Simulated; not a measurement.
# Band extrema and thermoelectric coefficients of La2O3

How do electrons and holes move in La2O3? Find the band edges, their curvature and the transport coefficients against doping.

Program: an electronic-structure code. Level of theory: DFT PBEsol, scalar-relativistic, plane waves, PAW; PAW set soft_1. Results are calculated unless marked as measured.

## 1. The starting structure

The structure is trigonal, space group P-3m1 (No. 164). Conventional cell: a = 3.931 Å, b = 3.931 Å, c = 6.112 Å, α = 90.00°, β = 90.00°, γ = 120.00°. Nearest to La lie 7 O at 2.36 to 2.72 Å. Nearest to O lie 4 La at 2.36 to 2.44 Å. Nearest to O lie 6 La at 2.72 Å. Farther neighbours and most contacts between anions are not listed.

## 2. A first look on a coarse mesh

A coarse mesh with broad smearing shows cheaply whether there is a gap and how far the cell is from rest. The later settings follow from it.

input.yaml

```yaml
crystal:
  lattice:
    - [3.930777878, 0.0, 0.0]
    - [-1.965388939, 3.404153499, 0.0]
    - [0.0, 0.0, 6.11195352]
  atoms:
    - { symbol: La, position: [0.66666667, 0.33333333, 0.75376432] }
    - { symbol: La, position: [0.33333333, 0.66666667, 0.24623568] }
    - { symbol: O, position: [0.66666667, 0.33333333, 0.35410935] }
    - { symbol: O, position: [0.33333333, 0.66666667, 0.64589065] }
    - { symbol: O, position: [0.0, 0.0, 0.0] }
kpoints:
  mp_grid: { grid: [6, 6, 4] }
hamiltonian:
  xc: pbesol
  pseudopotentials: { kind: paw, paw: { folder: soft_1 }, xc_functional: pbe }
scf:
  occupations: { method: gaussian, width: 0.1 }
output:
  forces: true
  stress: true
  eigenvalues: true
basis:
  ecutwfc: 600.0
```

Run with:

```bash
$ dft run input.yaml --threads 4 --pin off --max-ram 16384MiB --backend cpu --events-out ev --progress --plain --runs-dir out
```

Numbers of over 12 decimals in the logs are rounded to 6 here.

What it wrote:

```text
Engine: dft, aarch64-unknown-linux-gnu
Pseudopotentials: kind: paw
Pseudopotential: La, paw, valence charge 11, recommended cutoff 420 eV (normal), soft_1/La.paw
Pseudopotential: O, paw, valence charge 6, recommended cutoff 420 eV (normal), soft_1/O.paw
Functional definition: PBEsol
  exchange = pbesol_x
  correlation = pbesol_c
Crystal: 5 atoms, lattice volume = 81.784 Å³
Basis set: ecut = 600 eV, 2743 PW (Γ), exchange–correlation on 64×64×100 points (8 copies of the dense FFT grid, shifted against one another)
Bands: 25, of which v1, the nominal top of the filled ones, is band 20 counted from 1 (19 counted from 0)
Symmetry: 12 space group operations
Space group: P-3m1 (ITA 164), of the structure as read, at distance tolerance 4.3e-5 Å
k-points: 24 of 144
Non-local potential: La, projectors of the file, l = 0: 3, l = 1: 2, l = 2: 2, l = 3: 3
Non-local potential: O, projectors of the file, l = 0: 2, l = 1: 2, l = 2: 1
PAW form: soft (Blöchl's): semilocal exchange-correlation on the pseudo side does not see the compensation charge
PAW frozen core: La, regenerated for the run's functional, and the local potential with it (the file was generated under x = pbe(κ = 0.804, μ = 0.219515), c = pbe(β = 0.066725))
PAW frozen core: O, regenerated for the run's functional, and the local potential with it (the file was generated under x = pbe(κ = 0.804, μ = 0.219515), c = pbe(β = 0.066725))
PAW one-centre angular grid: La, 590 points (default); XC on 64 Gauss nodes
PAW one-centre angular grid: O, 110 points (default); XC on 64 Gauss nodes
Initial density: superposition of atomic densities (chi_scale 0.1, normalization cell, long waves kept (reshape's long-wave potential 0.03 eV rms))
Initial wavefunctions: pseudopotential atomic-orbital guess
Functional: x = pbesol(κ = 0.804, μ = 0.123457), c = pbesol(β = 0.046)
SCF iter   1: F=—  HF=-14015.774054 eV  |F-HF|=—  |Δ(HF+E_count)|=         —  Δρ=7.41e-2  dr2=4.06e0  ethr=3.10e-3  ⟨swp⟩=4.7  Hψ=2594  notcnv=0
preconditioner: auto → Resta (q_TF=auto, 2.422 Å⁻¹)  ε∞=5.6  [insulator: Δε(μ)=2.744 eV  Ē_g=11.526 eV  σ=0.100 eV  W_gap=1.00  n_scr=22 (ndim 8)  ℏωp=24.6 eV  f_vac=0.000  D(μ)=0.00/eV (n_scr^D=0)  ε∞_Penn≈5.6]
SCF iter   2: F=—  HF=-14015.254427 eV  |F-HF|=—  |Δ(HF+E_count)|=   5.20e-1  Δρ=3.51e-2  dr2=1.19e0  ethr=3.10e-3  ⟨swp⟩=5.9  Hψ=1663  notcnv=0  defer=25
SCF iter   3: F=—  HF=-14015.122155 eV  |F-HF|=—  |Δ(HF+E_count)|=   1.32e-1  Δρ=1.63e-2  dr2=2.91e-1  ethr=2.98e-3  ⟨swp⟩=2.9  Hψ=1125  notcnv=0  defer=24
SCF iter   4: F=—  HF=-14015.118040 eV  |F-HF|=—  |Δ(HF+E_count)|=   4.12e-3  Δρ=6.51e-3  dr2=3.54e-2  ethr=7.28e-4  ⟨swp⟩=4.3  Hψ=1144  notcnv=0  defer=24
SCF iter   5: F=—  HF=-14015.116947 eV  |F-HF|=—  |Δ(HF+E_count)|=   1.09e-3  Δρ=3.65e-3  dr2=1.10e-2  ethr=8.84e-5  ⟨swp⟩=3.5  Hψ=1195  notcnv=0  defer=24
SCF iter   6: F=—  HF=-14015.117199 eV  |F-HF|=—  |Δ(HF+E_count)|=   2.52e-4  Δρ=1.10e-3  dr2=9.86e-4  ethr=2.76e-5  ⟨swp⟩=2.0  Hψ=833  notcnv=0
automatic band count: iteration 6 solves 24 bands in place of 25: the levels show a gap, and the empty bands left out lie too high to hold charge; the band table lists the bands solved (type scf.n_extra_bands for more)
SCF iter   7: F=—  HF=-14015.118246 eV  |F-HF|=—  |Δ(HF+E_count)|=   1.05e-3  Δρ=2.45e-4  dr2=6.17e-5  ethr=2.46e-6  ⟨swp⟩=2.0  Hψ=1029  notcnv=0
SCF iter   8: F=—  HF=-14015.118289 eV  |F-HF|=—  |Δ(HF+E_count)|=   4.28e-5  Δρ=4.49e-5  dr2=1.73e-6  ethr=1.54e-7  ⟨swp⟩=2.1  Hψ=1041  notcnv=0
SCF iter   9: F=—  HF=-14015.118290 eV  |F-HF|=—  |Δ(HF+E_count)|=   7.70e-7  Δρ=1.24e-5  dr2=1.48e-7  ethr=4.31e-9  ⟨swp⟩=2.5  Hψ=1063  notcnv=0
SCF iter  10: F=-14015.118290 eV  HF=-14015.118290 eV  |F-HF|=9.59e-10  |Δ(HF+E_count)|=   3.27e-9  Δρ=2.13e-6  dr2=4.65e-9  ethr=2.50e-10  ⟨swp⟩=11.7  Hψ=3448  notcnv=0
SCF 1 converged in 10 iterations: F = -14015.118290 eV  dr2 = 4.65e-9
  greatest PAW one-centre occupation: 0.971 electrons in one spin orbital (limit 2), on the La atom at site 1 (counted from 0), in its partial waves of l = 0
SCF converged after 10 iterations
Free energy (F): -14015.118290 eV
Harris-Foulkes:  -14015.118290 eV  (|F-HF|=9.59e-10)
Internal energy: -14015.118290 eV  (E = F + TS)
E sigma→0 (E₀):  -14015.118290 eV
Fermi energy:    11.362343 eV
--- Per-component energies (eV) ---
  E_band       = -14.490187
  E_kinetic    = 877.992663
  E_local      = -1490.770857  (includes V_loc(G=0)·N_el)
  E_nonlocal   = 335.370669
  E_hartree    = 553.161398
  E_xc         = -498.753153
  E_vxc        = -565.350800  (∫ρ·V_xc dr)
  E_paw        = -11128.121064  (= ΣΔE_a)
  E_vpaw       = -278.056393  (= ΣTr[D̂ρ^β])
  E_aug_tail   = 0.000566  (compensation charges beyond the density's cutoff)
  E_ewald      = -2664.442448
  E_core_change = 0.443936  (= ΣΔE_core)
  E_smearing   = -0.000000  (= −TS)
  E_closure    = 0.000000  (closes the sum)
  Σ components = -14015.118290   (vs F -14015.118290, Δ=0.00e0)
--- Forces (eV/Å), atoms counted from 1 ---
  atom   1  La    -0.00000000    -0.00000000    -0.09148501
  atom   2  La     0.00000000     0.00000000     0.09148501
  atom   3  O      0.00000000     0.00000000     0.00518744
  atom   4  O      0.00000000    -0.00000000    -0.00518744
  atom   5  O      0.00000000     0.00000000     0.00000000
  max |Σ_I F_I| component: 3.35e-17 eV/Å
--- Stress (GPa, compression-positive) ---
       -3.114984      -0.000000      -0.000000
       -0.000000      -3.114984      -0.000000
       -0.000000       0.000000      -2.761682
  P = ⅓ Tr σ = -2.9972 GPa (-29.972 kbar)
--- Band table (eV; the first three rows and the last of 24) ---
  k-point 0: bands = [... 16 lower, 7.7776, 9.0862, 9.0862, 9.3548, 13.6671, 14.0098, 14.0098, 14.5403]
  k-point 1: bands = [... 16 lower, 8.1558, 9.0460, 9.1320, 9.1320, 13.8332, 14.0811, 14.0811, 14.6083]
  k-point 2: bands = [... 16 lower, 8.4484, 8.6593, 9.1850, 9.1850, 14.0934, 14.1468, 14.1468, 14.3769]
  k-point 23: bands = [... 16 lower, 8.8944, 9.1956, 9.1956, 9.2621, 13.6457, 14.2651, 14.3475, 14.3475]
```

It took 2.2 s on 4 threads of Arm Neoverse V2, shared host; peak memory 0.45 GiB.

Numbers from this step:

```
free energy                         : -14015.1183 eV
pressure                            : -2.997 GPa
energy per atom                     : -2803.0237 eV
volume per atom                     : 16.36 Å³/atom
VBM k                               : 0, -0.5, -0.5
CBM k                               : 0.3333, 0.3333, 0
gap on the ground-state mesh        : 3.770 eV
direct gap on the ground-state mesh : 3.868 eV
```

Force by atom:

| atom | x (eV/Å) | y (eV/Å) | z (eV/Å) | size |
| --- | --- | --- | --- | --- |
| La1 | 0.0000 | 0.0000 | -0.0915 | 0.0915 |
| La2 | 0.0000 | 0.0000 | 0.0915 | 0.0915 |
| O3 | 0.0000 | 0.0000 | 0.0052 | 0.0052 |
| O4 | 0.0000 | 0.0000 | -0.0052 | 0.0052 |
| O5 | 0.0000 | 0.0000 | 0.0000 | 0.0000 |

The cell starts stretched (-3.0 GPa), and the mesh shows a gap of 3.77 eV.

## 3. Relaxing the structure

Band edges move by tens of meV for each per cent of volume, so cell and ions are relaxed before anything is read from the bands.

Edit input.yaml of step 2 so:

```diff
@@ -17,3 +17,3 @@
 scf:
-  occupations: { method: gaussian, width: 0.1 }
+  occupations: { method: gaussian, width: 0.02 }
 output:
@@ -22,3 +22,12 @@
   eigenvalues: true
+  write_density: true
+  write_potential: true
+  elf: true
+  volumetric_format: npy
 basis:
   ecutwfc: 600.0
+relax:
+  adjacent_minimum: "off"
+  f_tol: 0.005
+  max_steps: 80
+  cell: { stress_tol: 0.05 }
```

What it wrote:

```text
[...]
Crystal: 5 atoms, lattice volume = 81.784 Å³
Basis set: ecut = 600 eV, 2743 PW (Γ), exchange–correlation on 64×64×100 points (8 copies of the dense FFT grid, shifted against one another)
Bands: 25, of which v1, the nominal top of the filled ones, is band 20 counted from 1 (19 counted from 0)
Symmetry: 12 space group operations
[...]
k-points: 24 of 144
[...]
SCF iter   1: F=—  HF=-14015.774055 eV  |F-HF|=—  |Δ(HF+E_count)|=         —  Δρ=7.40e-2  dr2=4.06e0  ethr=3.10e-3  ⟨swp⟩=5.3  Hψ=2665  notcnv=0
[...]
SCF iter  10: F=-14015.118290 eV  HF=-14015.118290 eV  |F-HF|=9.88e-10  |Δ(HF+E_count)|=   2.24e-9  Δρ=2.15e-6  dr2=4.62e-9  ethr=2.50e-10  ⟨swp⟩=20.6  Hψ=5638  notcnv=0
SCF 1 converged in 10 iterations: F = -14015.118290 eV  dr2 = 4.62e-9
[...]
relax step   1: F+E_penalty+E_count = -14015.11828977 eV  Δ(F+E_penalty+E_count) = +0.000e0 eV  max|allowed force component| = 9.149e-2 eV/Å  Δτ_max = 0.0000 Å  P = -2.997 GPa  Ω = 81.784 Å³  (10 SCF iters, dr2 threshold 1.00e-7 eV, accepted)
Crystal: 5 atoms, lattice volume = 76.684 Å³
Basis set: ecut = 600 eV, 2549 PW (Γ), exchange–correlation on 64×64×100 points (8 copies of the dense FFT grid, shifted against one another)
[...]
iter 1 solved again at ethr=1.31e-4 eV; its pass at ethr=3.10e-3 eV (dr2=5.23e-2 eV) is discarded
[...]
SCF iter   8: F=-14015.081376 eV  HF=-14015.081376 eV  |F-HF|=4.05e-8  |Δ(HF+E_count)|=   7.95e-7  Δρ=6.70e-6  dr2=3.47e-8  ethr=1.25e-9  ⟨swp⟩=13.4  Hψ=5134  notcnv=0
SCF 2 converged in 8 iterations: F = -14015.081376 eV  dr2 = 3.47e-8
relax step   2: F+E_penalty+E_count = -14015.08137554 eV  Δ(F+E_penalty+E_count) = +3.691e-2 eV  max|allowed force component| = 3.037e-1 eV/Å  Δτ_max = 0.0347 Å  P = +5.092 GPa  Ω = 76.684 Å³  energy of the carried Pulay correction = +2.269e-4 eV  (8 SCF iters, dr2 threshold 5.00e-7 eV, rejected (line search))
Crystal: 5 atoms, lattice volume = 79.953 Å³
Basis set: ecut = 600 eV, 2659 PW (Γ), exchange–correlation on 64×64×100 points (8 copies of the dense FFT grid, shifted against one another)
[...]
SCF iter  10: F=-14015.136104 eV  HF=-14015.136104 eV  |F-HF|=0.00e0  |Δ(HF+E_count)|=  2.31e-10  Δρ=1.00e-7  dr2=7.74e-12  ethr=1.00e-12  ⟨swp⟩=9.5  Hψ=3662  notcnv=0
SCF 3 converged in 10 iterations: F = -14015.136104 eV  dr2 = 7.74e-12
relax step   3: F+E_penalty+E_count = -14015.13610399 eV  Δ(F+E_penalty+E_count) = -1.781e-2 eV  max|allowed force component| = 2.569e-2 eV/Å  Δτ_max = 0.0049 Å  P = -0.168 GPa  Ω = 79.953 Å³  energy of the carried Pulay correction = +7.981e-5 eV  (10 SCF iters, accepted)
[...]
relax step   4: F+E_penalty+E_count = -14015.13623139 eV  Δ(F+E_penalty+E_count) = -1.274e-4 eV  max|allowed force component| = 1.222e-2 eV/Å  Δτ_max = 0.0011 Å  P = +0.007 GPa  Ω = 79.823 Å³  energy of the carried Pulay correction = +8.553e-5 eV  (5 SCF iters, dr2 threshold 1.86e-7 eV, accepted)
[...]
relax step   5: F+E_penalty+E_count = -14015.13628482 eV  Δ(F+E_penalty+E_count) = -5.343e-5 eV  max|allowed force component| = 1.135e-3 eV/Å  Δτ_max = 0.0013 Å  P = +0.003 GPa  Ω = 79.821 Å³  energy of the carried Pulay correction = +8.560e-5 eV  (6 SCF iters, dr2 threshold 2.28e-8 eV, accepted)
[...]
SCF iter   5: F=-14015.136202 eV  HF=-14015.136202 eV  |F-HF|=9.09e-12  |Δ(HF+E_count)|=  3.64e-11  Δρ=1.58e-7  dr2=2.26e-11  ethr=1.00e-12  ⟨swp⟩=8.2  Hψ=3221  notcnv=0
SCF 6 converged in 5 iterations: F = -14015.136202 eV  dr2 = 2.26e-11
relax step   6: F+E_penalty+E_count = -14015.13620183 eV  Δ(F+E_penalty+E_count) = +8.299e-5 eV  max|allowed force component| = 1.162e-3 eV/Å  Δτ_max = 0.0000 Å  P = +0.003 GPa  Ω = 79.821 Å³  stress off target by 8.81e-3 GPa  SCF on the basis re-selected at this cell (its energy is not comparable with the rows above)  (5 SCF iters)
basis re-selected at this cell: Δ(F+E_penalty+E_count) = +8.299e-5 eV, ΔP = -0.000 GPa vs the last step (what re-selecting the basis moved, of the pressure what is left beyond the Pulay correction that the steps carried, after the strain that the cell walked since its last selection, with what the two solves' SCF thresholds leave and, on support functions, any second-order correction that the steps lacked; it is no m [...]
SCF converged after 5 iterations
Free energy (F): -14015.136202 eV
[...]
Internal energy: -14015.136202 eV  (E = F + TS)
E sigma→0 (E₀):  -14015.136202 eV
Fermi energy:    11.706817 eV
[...]
--- Forces (eV/Å), atoms counted from 1 ---
  atom   1  La     0.00000000     0.00000000     0.00002429
  atom   2  La     0.00000000    -0.00000000    -0.00002429
  atom   3  O     -0.00000000    -0.00000000     0.00116246
  atom   4  O      0.00000000     0.00000000    -0.00116246
  atom   5  O      0.00000000    -0.00000000     0.00000000
  max |Σ_I F_I| component: 5.55e-17 eV/Å
--- Stress (GPa, compression-positive) ---
        0.008234      -0.000000       0.000000
        0.000000       0.008234      -0.000000
        0.000000      -0.000000      -0.008814
  P = ⅓ Tr σ = 0.0026 GPa (0.026 kbar)
--- Band table (eV; the first three rows and the last of 24) ---
  k-point 0: bands = [... 16 lower, 8.0539, 9.3840, 9.3840, 9.6604, 14.0757, 14.3624, 14.3624, 15.0304, ... 1 higher]
  k-point 1: bands = [... 16 lower, 8.4560, 9.3439, 9.4364, 9.4364, 14.2370, 14.4454, 14.4454, 15.0589, ... 1 higher]
  k-point 2: bands = [... 16 lower, 8.7476, 8.9496, 9.4971, 9.4971, 14.5012, 14.5232, 14.5232, 14.8254, ... 1 higher]
  k-point 23: bands = [... 16 lower, 9.2270, 9.5267, 9.5267, 9.6046, 14.0240, 14.6583, 14.7722, 14.7722, ... 1 higher]
--- Relaxed structure (5 steps of the walk, 4 accepted, 1 SCFs on fresh bases) ---
  F+E_penalty+E_count = -14015.13620183 eV   max|allowed force component| = 1.162e-3 eV/Å   (the final SCF, on the basis selected at the relaxed cell)
  cell:  # Å, volume = 79.8214 Å³
    - [3.906176, 0, -9.031221159716927e-18]
    - [-1.953088, 3.382847, 4.5156105798584636e-18]
    - [-1.4042615907101007e-17, 0, 6.040669]
  atoms:
    - { symbol: La, position: [0.666667, 0.333333, 0.754643] }
    - { symbol: La, position: [0.333333, 0.666667, 0.245357] }
    - { symbol: O, position: [0.666667, 0.333333, 0.353940] }
    - { symbol: O, position: [0.333333, 0.666667, 0.646060] }
    - { symbol: O, position: [0, 0, 0] }
```

Wall time 13 s (4 threads); peak memory 0.48 GiB.

Relaxation path:

| step | energy less that of the first step (eV) | largest force component (eV/Å) | pressure (GPa) | volume (Å³) |
| --- | --- | --- | --- | --- |
| 1 | 0.0000 | 0.0915 | -3.00 | 81.78 |
| 2 | 0.0369 | 0.3037 | 5.09 | 76.68 |
| 3 | -0.0178 | 0.0257 | -0.17 | 79.95 |
| 4 | -0.0179 | 0.0122 | 0.01 | 79.82 |
| 5 | -0.0180 | 0.0011 | 0.00 | 79.82 |
| 6* | -0.0179 | 0.0012 | 0.00 | 79.82 |

Relaxation steps marked * repeat the geometry before them on a plane-wave basis chosen anew for their cell, so energy and pressure can jump there. Relaxation step 2 was tried and not accepted.

The run keeps the 12 symmetry operations that it works with, so distortions that break them were not tested.

| conventional cell, symmetrised | before | after | change |
| --- | --- | --- | --- |
| a (Å) | 3.931 | 3.906 | -0.6 % |
| b (Å) | 3.931 | 3.906 | -0.6 % |
| c (Å) | 6.112 | 6.041 | -1.2 % |
| volume (Å³/atom) | 16.36 | 15.96 | -2.4 % |

Final coordinates:

```xyz
5
Lattice="3.9062 0.0000 0.0000 -1.9531 3.3828 0.0000 0.0000 0.0000 6.0407" Properties=species:S:1:pos:R:3 pbc="T T T"
La    1.9531    1.1276    4.5586
La    0.0000    2.2552    1.4821
O     1.9531    1.1276    2.1380
O     0.0000    2.2552    3.9026
O     0.0000    0.0000    0.0000
```

This step gave:

* free energy: -14015.1362 eV
* pressure: 0.002552 GPa
* energy per atom: -2803.0272 eV
* volume per atom: 15.96 Å³/atom
* gap on the ground-state mesh: 3.778 eV
* direct gap on the ground-state mesh: 3.860 eV

ELF in the ac plane at fractional y = 0.333, with atoms of La and O within 0.2 Å of it. It is the smooth field of the valence electrons, not physical close to the nuclei.

Ten even steps from '0' (0.03) to '9' (0.83), each cell a mean:
```
23442002565310
12321027999841
00000279999984
10000489745896
10101598301697
11221498412796
12431379867984
13542148999862
13542013565410
01221001222100
00000025777631
00000259999973
00110269867984
12442269846983
25763149988962
25764127999841
24553114787510
12321001343100
01111000010000
12221100000000
23443100000001
```
Columns run along a (3.9 Å), rows up along c (6.0 Å). Atoms in or near the plane, at fractional coordinates: La at (0.67, 0.75), O at (0.67, 0.35).

Electrostatic potential energy in the ac plane at fractional y = 0.333, with atoms of La and O within 0.2 Å of it. With pseudopotentials it is smooth inside the atoms' cores, unlike the true potential.

Ten even steps from '0' (-28 eV) to '9' (14 eV), each cell a mean:
```
99999998777889
99999986544578
99999862000157
89999740021026
89998630365015
89998730254015
89999751000036
99999874211368
99999987656789
99999999888899
99999999878999
99999998423699
98889995100389
88778994000289
87777896201489
87667899766898
87777899999999
88888999999999
99889999999999
99999999999999
99999999988999
```
Columns run along a (3.9 Å; values clipped at the 3rd and 97th percentile), rows up along c (6.0 Å). Atoms in or near the plane, at fractional coordinates: La at (0.67, 0.75), O at (0.67, 0.35).

Valence density in the ac plane at fractional y = 0.333, with atoms of La and O within 0.2 Å of it. It is the smooth field of the valence electrons, not physical close to the nuclei.

Ten steps, logarithmic in the rise over the least value, from '0' (0.1 e/Å³) to '9' (7.5 e/Å³), each cell a mean:
```
12221112333211
11111124455432
11111245666643
21011356666654
21112356666664
21112356666664
22222346666654
22222235566542
11111123444321
00110012333211
00000123455421
10000135777642
11111246899753
22222247999753
23333336888643
23433234566432
23333222343321
22332111111111
12222100000000
12221100000000
12221100000001
```
Columns run along a (3.9 Å), rows up along c (6.0 Å). Atoms in or near the plane, at fractional coordinates: La at (0.67, 0.75), O at (0.67, 0.35).

## 4. Tighter thresholds

The runs that follow take small differences, which need a base closer to rest than an ordinary relaxation gives.

input.yaml, the sections that differ from step 3:

```yaml
crystal:
  lattice:
    - [3.9061756403, 0.0, 0.0]
    - [-1.9530878202, 3.3828473361, 0.0]
    - [0.0, 0.0, 6.040668547]
  atoms:
    - { symbol: La, position: [0.6666666667, 0.3333333333, 0.7546432928] }
    - { symbol: La, position: [0.3333333333, 0.6666666667, 0.2453567072] }
    - { symbol: O, position: [0.6666666667, 0.3333333333, 0.3539397783] }
    - { symbol: O, position: [0.3333333333, 0.6666666667, 0.6460602217] }
    - { symbol: O, position: [0.0, 0.0, 0.0] }
scf:
  occupations: { method: fixed }
output:
  forces: true
  stress: true
  eigenvalues: true
relax:
  adjacent_minimum: "off"
  f_tol: 0.001
  max_steps: 60
  cell: { stress_tol: 0.01 }
# kpoints, hamiltonian, basis: as in step 3
```

What it wrote:

```text
[...]
Crystal: 5 atoms, lattice volume = 79.821 Å³
Basis set: ecut = 600 eV, 2659 PW (Γ), exchange–correlation on 64×64×100 points (8 copies of the dense FFT grid, shifted against one another)
Bands: 25, of which v1, the nominal top of the filled ones, is band 20 counted from 1 (19 counted from 0)
Symmetry: 12 space group operations
[...]
k-points: 24 of 144
[...]
cell:  # Å, volume = 79.8219 Å³
    - [3.906377, 2.886911616525539e-11, 0]
    - [-1.953189, 3.383022, 0]
    - [0, 0, 6.040084]
  atoms:
    - { symbol: La, position: [0.666667, 0.333333, 0.754644] }
    - { symbol: La, position: [0.333333, 0.666667, 0.245356] }
    - { symbol: O, position: [0.666667, 0.333333, 0.353953] }
    - { symbol: O, position: [0.333333, 0.666667, 0.646047] }
    - { symbol: O, position: [0, 0, 0] }
[key lines of the parts left out:]
SCF converged after 5 iterations
Free energy (F): -14015.136202 eV
Fermi energy:    9.817874 eV
P = ⅓ Tr σ = -0.0023 GPa (-0.023 kbar)
```

Wall time 7.2 s (4 threads); peak memory 0.48 GiB; 27 s of CPU time.

Little changed from the start: no atom moved by 0.005 Å and no cell edge by 0.1 %.

This step gave:

* pressure: -0.002304 GPa

(Continued in part 2 of 3.)

[Launcher and loader lines and one remark on files are left out of these logs.]

[Logs are printed without paths, hosts, clocks, repeated set-up lines and the standing remarks that a program may print on its own settings, such as how far it seeks lower states.]

[Hosts, paths, dates, database ids (printed as entryN), source tags and the programs' standing remarks are cut or masked in the printed files.]
